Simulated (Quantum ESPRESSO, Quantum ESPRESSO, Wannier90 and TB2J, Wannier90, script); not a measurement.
# VRu: a test of exchange couplings that could not be completed

Aim: exchange couplings of VRu from a Wannier model, and a test of them on the energies of other orders.

Program: Quantum ESPRESSO, Wannier90 and TB2J. Level of theory: PBE, plane waves, collinear spins. Results are calculated unless marked as measured.

### Step 1. Set-up

Symmetry: P4/mmm, No. 123, tetragonal system. Conventional cell: a = 2.944 Å, b = 2.944 Å, c = 3.126 Å, α = 90.00°, β = 90.00°, γ = 90.00°. Nearest to V lie 8 Ru at 2.60 Å. Ru has 8 V at 2.60 Å nearest. Farther neighbours are not listed.

The cell is taken from the Crystallography Open Database. 

### Step 2. Self-consistent run

Isotropic couplings come from the two spin channels of a collinear state, so this run has no spin–orbit coupling. It also sets the energy scale for the windows.

Starting order: parallel moments.

File scf.in:

```
&control
  calculation = 'scf', prefix = 'w', outdir = './tmp', pseudo_dir = './pseudo'
/
&system
  ibrav = 0, nat = 2, ntyp = 2
  ecutwfc = 71
  occupations = 'smearing', smearing = 'fd', degauss = 0.003675
  nbnd = 29
  nspin = 2
  starting_magnetization(1) = 0.173
  starting_magnetization(2) = 0.141
/
&electrons
  conv_thr = 1e-09, mixing_beta = 0.1, mixing_mode = 'TF', electron_maxstep = 100
/
CELL_PARAMETERS angstrom
 2.94400000 0.00000000 0.00000000
 0.00000000 2.94400000 0.00000000
 0.00000000 0.00000000 3.12600000
ATOMIC_SPECIES
 V 1.0 V.upf
 Ru 1.0 Ru.upf
ATOMIC_POSITIONS crystal
 V 0.50000000 0.50000000 0.50000000
 Ru 0.00000000 0.00000000 0.00000000
K_POINTS automatic
 7 7 7 0 0 0
```

Started as:

```bash
> OMP_NUM_THREADS=1 mpirun -n 4 pw.x -nk 4 -in scf.in > scf.out
```

What it wrote:

```text
[excerpt: banner, timings and solver notes left out]
Program PWSCF v.7.5 starts
     bravais-lattice index     =            0
     lattice parameter (alat)  =       5.5634  a.u.
     unit-cell volume          =     182.8358 (a.u.)^3
     number of atoms/cell      =            2
     number of atomic types    =            2
     number of electrons       =        29.00
     number of Kohn-Sham states=           29
     kinetic-energy cutoff     =      71.0000  Ry
     charge density cutoff     =     284.0000  Ry
     scf convergence threshold =      1.0E-09
     mixing beta               =       0.1000
     number of iterations used =            8  TF        mixing
     Exchange-correlation= PBE
                           (   1   4   3   4   0   0   0)
     celldm(1)=   5.563354  celldm(2)=   0.000000  celldm(3)=   0.000000
     celldm(4)=   0.000000  celldm(5)=   0.000000  celldm(6)=   0.000000
     crystal axes: (cart. coord. in units of alat)
               a(1) = (   1.000000   0.000000   0.000000 )
               a(2) = (   0.000000   1.000000   0.000000 )
               a(3) = (   0.000000   0.000000   1.061821 )
     reciprocal axes: (cart. coord. in units 2 pi/alat)
               b(1) = (  1.000000  0.000000  0.000000 )
               b(2) = (  0.000000  1.000000  0.000000 )
               b(3) = (  0.000000  0.000000  0.941779 )
     PseudoPot. # 1 for V  read from file:
     ./pseudo/V.upf
     Pseudo is Norm-conserving + core correction, Zval = 13.0
     Generated using ONCVPSP code by D. R. Hamann
     PseudoPot. # 2 for Ru read from file:
     ./pseudo/Ru.upf
     Pseudo is Norm-conserving + core correction, Zval = 16.0
     Generated using ONCVPSP code by D. R. Hamann
     atomic species   valence    mass     pseudopotential
     V                13.00     1.00000     V ( 1.00)
     Ru               16.00     1.00000     Ru( 1.00)
     Starting magnetic structure
     atomic species   magnetization
     V               0.173
     Ru              0.141
     16 Sym. Ops., with inversion, found
   Cartesian axes
     site n.     atom                  positions (alat units)
         1        V      tau(   1) = (   0.5000000   0.5000000   0.5309103  )
         2        Ru     tau(   2) = (   0.0000000   0.0000000   0.0000000  )
     number of k points=    40  Fermi-Dirac smearing, width (Ry)=  0.0037
[... cut ...]
          k = 0.4286 0.4286 0.0000 (  1832 PWs)   bands (ev):
   -52.3631 -43.8196 -22.5004 -22.4959 -22.3509 -17.7223 -17.7147 -17.6111
    15.1514  15.5853  16.8490  16.9550  20.2287  21.1071  21.7268  22.0727
    22.0939  23.3986  23.6883  23.7239  30.6755  32.1328  35.0504  35.0603
    37.5172  39.3126  44.1593  45.1728  45.6368
          k = 0.4286 0.4286 0.1345 (  1838 PWs)   bands (ev):
   -52.3616 -43.8179 -22.4921 -22.4892 -22.3748 -17.7290 -17.7235 -17.6306
    15.3874  16.0085  16.8167  16.8990  19.9762  20.4052  21.5537  21.8507
    22.1068  22.7788  24.6087  25.4855  30.6187  32.0458  34.1383  34.8492
    36.8211  37.9458  44.2343  44.2589  47.5045
          k = 0.4286 0.4286 0.2691 (  1847 PWs)   bands (ev):
   -52.3582 -43.8142 -22.4741 -22.4730 -22.4278 -17.7438 -17.7436 -17.6745
    15.9380  16.7569  16.7634  17.1896  19.3298  19.3721  21.4167  21.5411
    22.2530  22.6219  26.4914  27.6309  30.5521  31.9373  32.1677  33.9255
    34.3648  36.1942  44.8432  45.2352  48.2274
          k = 0.4286 0.4286 0.4036 (  1843 PWs)   bands (ev):
   -52.3554 -43.8110 -22.4710 -22.4606 -22.4575 -17.7597 -17.7547 -17.7106
    16.4248  16.6714  16.7464  18.4917  18.8110  18.8317  21.0165  21.4524
    22.3574  22.6099  28.2059  29.8283  29.8475  31.0600  32.1279  32.2371
    32.6792  34.2348  47.2907  47.6904  49.0209
     the Fermi energy is    20.7637 ev
!    total energy              =    -349.81115875 Ry
     estimated scf accuracy    <          8.6E-10 Ry
     smearing contrib. (-TS)   =      -0.00169035 Ry
     internal energy E=F+TS    =    -349.80946840 Ry
     The total energy is F=E-TS. E is the sum of the following terms:
     one-electron contribution =     -79.13680088 Ry
     hartree contribution      =      57.57638676 Ry
     xc contribution           =     -57.03105953 Ry
     ewald contribution        =    -271.21799475 Ry
     total magnetization       =     0.37 Bohr mag/cell
     absolute magnetization    =     0.46 Bohr mag/cell
     convergence has been achieved in  25 iterations
     XML data file, charge density, pseudopotentials, collected wavefunctions
     Called by init_run:
     Called by electrons:
     Called by c_bands:
     Called by *egterg:
     Called by h_psi:
                                        0.00s GPU  (    1385 calls)
     General routines
     Parallel routines
=------------------------------------------------------------------------------=
   JOB DONE.
=------------------------------------------------------------------------------=
=------------------------------------------------------------------------------=
   JOB DONE.
=------------------------------------------------------------------------------=
```

It took 23 s on 4 MPI ranks of Arm Neoverse V2, shared host.

This step gave:

```yaml
fermi_energy: 20.76 eV
magnetization: 0.37 μB
absolute_magnetization: 0.46 μB
```

Spin moment in the sphere by atom:

```
atom  spin moment in the sphere (μB)
  V1                           0.364
 Ru2                          -0.032
```

The largest moment ends at 0.36 μB, far under the largest typed one.

### Step 3. States on the Wannier mesh

This interface needs every point of a uniform mesh, without symmetry, and many empty states for the outer window.

File nscf.in:

```
&control
  calculation = 'nscf', prefix = 'w', outdir = './tmp', pseudo_dir = './pseudo', verbosity = 'low'
/
&system
  ibrav = 0, nat = 2, ntyp = 2
  ecutwfc = 71
  occupations = 'smearing', smearing = 'fd', degauss = 0.003675
  nbnd = 46
  nspin = 2
  starting_magnetization(1) = 0.173
  starting_magnetization(2) = 0.141
  nosym = .true., noinv = .true.
/
&electrons
  conv_thr = 1e-09, mixing_beta = 0.1, mixing_mode = 'TF', electron_maxstep = 100, diago_full_acc = .true.
/
CELL_PARAMETERS angstrom
 2.94400000 0.00000000 0.00000000
 0.00000000 2.94400000 0.00000000
 0.00000000 0.00000000 3.12600000
ATOMIC_SPECIES
 V 1.0 V.upf
 Ru 1.0 Ru.upf
ATOMIC_POSITIONS crystal
 V 0.50000000 0.50000000 0.50000000
 Ru 0.00000000 0.00000000 0.00000000
K_POINTS crystal
125
 0.0000000000 0.0000000000 0.0000000000 0.00800000
 0.0000000000 0.0000000000 0.2000000000 0.00800000
 0.0000000000 0.0000000000 0.4000000000 0.00800000
 ... (the rest of the uniform mesh)
```

Started as:

```bash
> OMP_NUM_THREADS=1 mpirun -n 4 pw.x -nk 4 -in nscf.in > nscf.out
```

What it wrote:

```text
[excerpt: banner, timings and solver notes left out]
[banner, memory and clock lines left out]
     bravais-lattice index     =            0
     lattice parameter (alat)  =       5.5634  a.u.
     unit-cell volume          =     182.8358 (a.u.)^3
     number of atoms/cell      =            2
     number of atomic types    =            2
     number of electrons       =        29.00
     number of Kohn-Sham states=           46
     kinetic-energy cutoff     =      71.0000  Ry
     charge density cutoff     =     284.0000  Ry
[...]
new r_m :   0.3647 (alat units)  2.0292 (a.u.) for type    2
     The potential is recalculated from file :
     ./tmp/w.save/charge-density
     Starting wfcs are   20 randomized atomic wfcs +   26 random wfcs
     Band Structure Calculation
     End of band structure calculation
     Number of k-points >= 100: set verbosity='high' to print the bands.
     the Fermi energy is    20.7795 ev
     (compare with:    20.7637 eV, computed in scf)
     XML data file, pseudopotentials, collected wavefunctions
                                        0.00s GPU  (    2188 calls)
                                        0.00s GPU  (    2188 calls)
```

Elapsed: 40 s, on 4 MPI ranks; 2.7 min of CPU time.

### Step 4. The interface to Wannier90, spin up

Overlaps and projections are written for Wannier90; the same call with spin_component = 'down' serves the other channel.

File pw2wan.in:

```
&inputpp
  outdir = './tmp', prefix = 'w', seedname = 'w_up'
  write_mmn = .true., write_amn = .true., spin_component = 'up'
/
```

Started as:

```bash
> OMP_NUM_THREADS=1 mpirun -n 4 pw2wannier90.x -in pw2wan.in > pw2wannier90_up.out
```

What it wrote:

```text
[excerpt: banner, timings and solver notes left out]
[banner, memory and clock lines left out]
     Reading nscf_save data
     ./tmp/w.save/
     IMPORTANT: XC functional enforced from input :
     Exchange-correlation= PBE
                           (   1   4   3   4   0   0   0)
     Any further DFT definition will be discarded
     Please, verify this is what you really want
     Reading collected, re-writing distributed wavefunctions
      Spin CASE ( up )
  Wannier mode is: standalone
  -----------------
  *** Reading nnkp
  -----------------
[...]
[... cut ...]
    0.000000    0.000000    0.000000  2  4  1    1.000000
    0.000000    0.000000    0.000000  2  5  1    1.000000
  Reading data about k-point neighbours
  All neighbours are found
  Opening pp-files
  *** Compute  A projections
  Number of local k points =      250
  AMN calculated
  ---------------
  *** Compute  M
  ---------------
  Number of local k points =      250
  MMN calculated
  *** Orbital terms are not computed
  *** SHC terms are not computed
  ----------------
  *** Write bands
  ----------------
  *** Plot info is not printed
  *** Parity info is not printed
  ------------
  *** Stop pp
  ------------
     Internal routines:
     Internal routines:
```

Elapsed: 12 s, on 4 MPI ranks.

### Step 5. Wannier90, spin up

The subspace is chosen for smoothness across the zone with the frozen states kept; with no localisation steps the functions are the projections of the trial orbitals on that subspace.

File w_up.win:

```
num_wann = 18
num_bands = 38
exclude_bands = 1-8
dis_win_max = 68.84
dis_froz_max = 23.76
dis_num_iter = 100
dis_conv_tol = 1e-7
dis_mix_ratio = 0.8
num_iter = 0
conv_tol = 1e-6
conv_window = 4
num_print_cycles = 50
guiding_centres = true
write_hr = true
write_xyz = true
begin projections
f=0.500000,0.500000,0.500000:s;p;d
f=0.000000,0.000000,0.000000:s;p;d
end projections
begin unit_cell_cart
ang
 2.94400000 0.00000000 0.00000000
 0.00000000 2.94400000 0.00000000
 0.00000000 0.00000000 3.12600000
end unit_cell_cart
begin atoms_frac
V 0.50000000 0.50000000 0.50000000
Ru 0.00000000 0.00000000 0.00000000
end atoms_frac
mp_grid = 5 5 5
begin kpoints
 0.0000000000 0.0000000000 0.0000000000
 0.0000000000 0.0000000000 0.2000000000
 0.0000000000 0.0000000000 0.4000000000
 ... (the rest of the uniform mesh)
end kpoints
```

Started as:

```bash
> OMP_NUM_THREADS=1 mpirun -n 4 wannier90.x w_up > wannier90_up.out
```

What it wrote:

```text
[excerpt: banners, tables of k-points and intermediate centres left out]
                                    SYSTEM
                                    ------
                              Lattice Vectors (Ang)
                    a_1     2.944000   0.000000   0.000000
                    a_2     0.000000   2.944000   0.000000
                    a_3     0.000000   0.000000   3.126000
                   Unit Cell Volume:      27.09347  (Ang^3)
                        Reciprocal-Space Vectors (Ang^-1)
                    b_1     2.134234   0.000000   0.000000
[...]
 All done: wannier90 exiting
```

Wannier90's subspace iteration was stopped at its cap, which is common practice; the check of the interpolation is the first test of the model.

This step gave:

```
gauge-invariant spread : 12.95 Å²
diagonal spread        : 0 Å²
off-diagonal spread    : 9.422 Å²
total spread           : 22.37 Å²
```

Interpolated by postw90 (geninterp) along a path through the zone, the model misses the run's bands near the Fermi energy by 13 meV r.m.s. (76 meV at most).

### Step 6. Wannier90, spin down

w_dn.win is the same file as w_up.win; the overlaps are those of the other spin channel.

Started as:

```bash
> OMP_NUM_THREADS=1 mpirun -n 4 wannier90.x w_dn > wannier90_dn.out
```

What it wrote:

```text
[excerpt: banners, tables of k-points and intermediate centres left out]
                                    SYSTEM
                                    ------
                              Lattice Vectors (Ang)
                    a_1     2.944000   0.000000   0.000000
                    a_2     0.000000   2.944000   0.000000
                    a_3     0.000000   0.000000   3.126000
                   Unit Cell Volume:      27.09347  (Ang^3)
                        Reciprocal-Space Vectors (Ang^-1)
                    b_1     2.134234   0.000000   0.000000
[...]
 All done: wannier90 exiting
```

Wannier90's subspace iteration was stopped at its cap, which is common practice; the check of the interpolation is the first test of the model.

Numbers from this step:

```
gauge-invariant spread : 12.97 Å²
diagonal spread        : 0 Å²
off-diagonal spread    : 9.444 Å²
total spread           : 22.41 Å²
```

Interpolated by postw90 (geninterp) along a path through the zone, the model misses the run's bands near the Fermi energy by 16 meV r.m.s. (95 meV at most).

(Part 1 of 2 ends here.)

[Logs and program files are shortened in this print: banners, set-up blocks, solver, clock and traceback lines can be left out without a mark of their own.]

[Logs are printed without paths, hosts, clocks, repeated set-up lines and the standing remarks that a program may print on its own settings, such as how far it seeks lower states.]

[Hosts, paths, dates, database ids (printed as entryN), source tags and the programs' standing remarks are cut or masked in the printed files.]

[Where a cell is said to come from a database of computed structures, the database is the Materials Project.]

[Lattice constants of own cells that a recipe calls measured were typed without a cited source.]
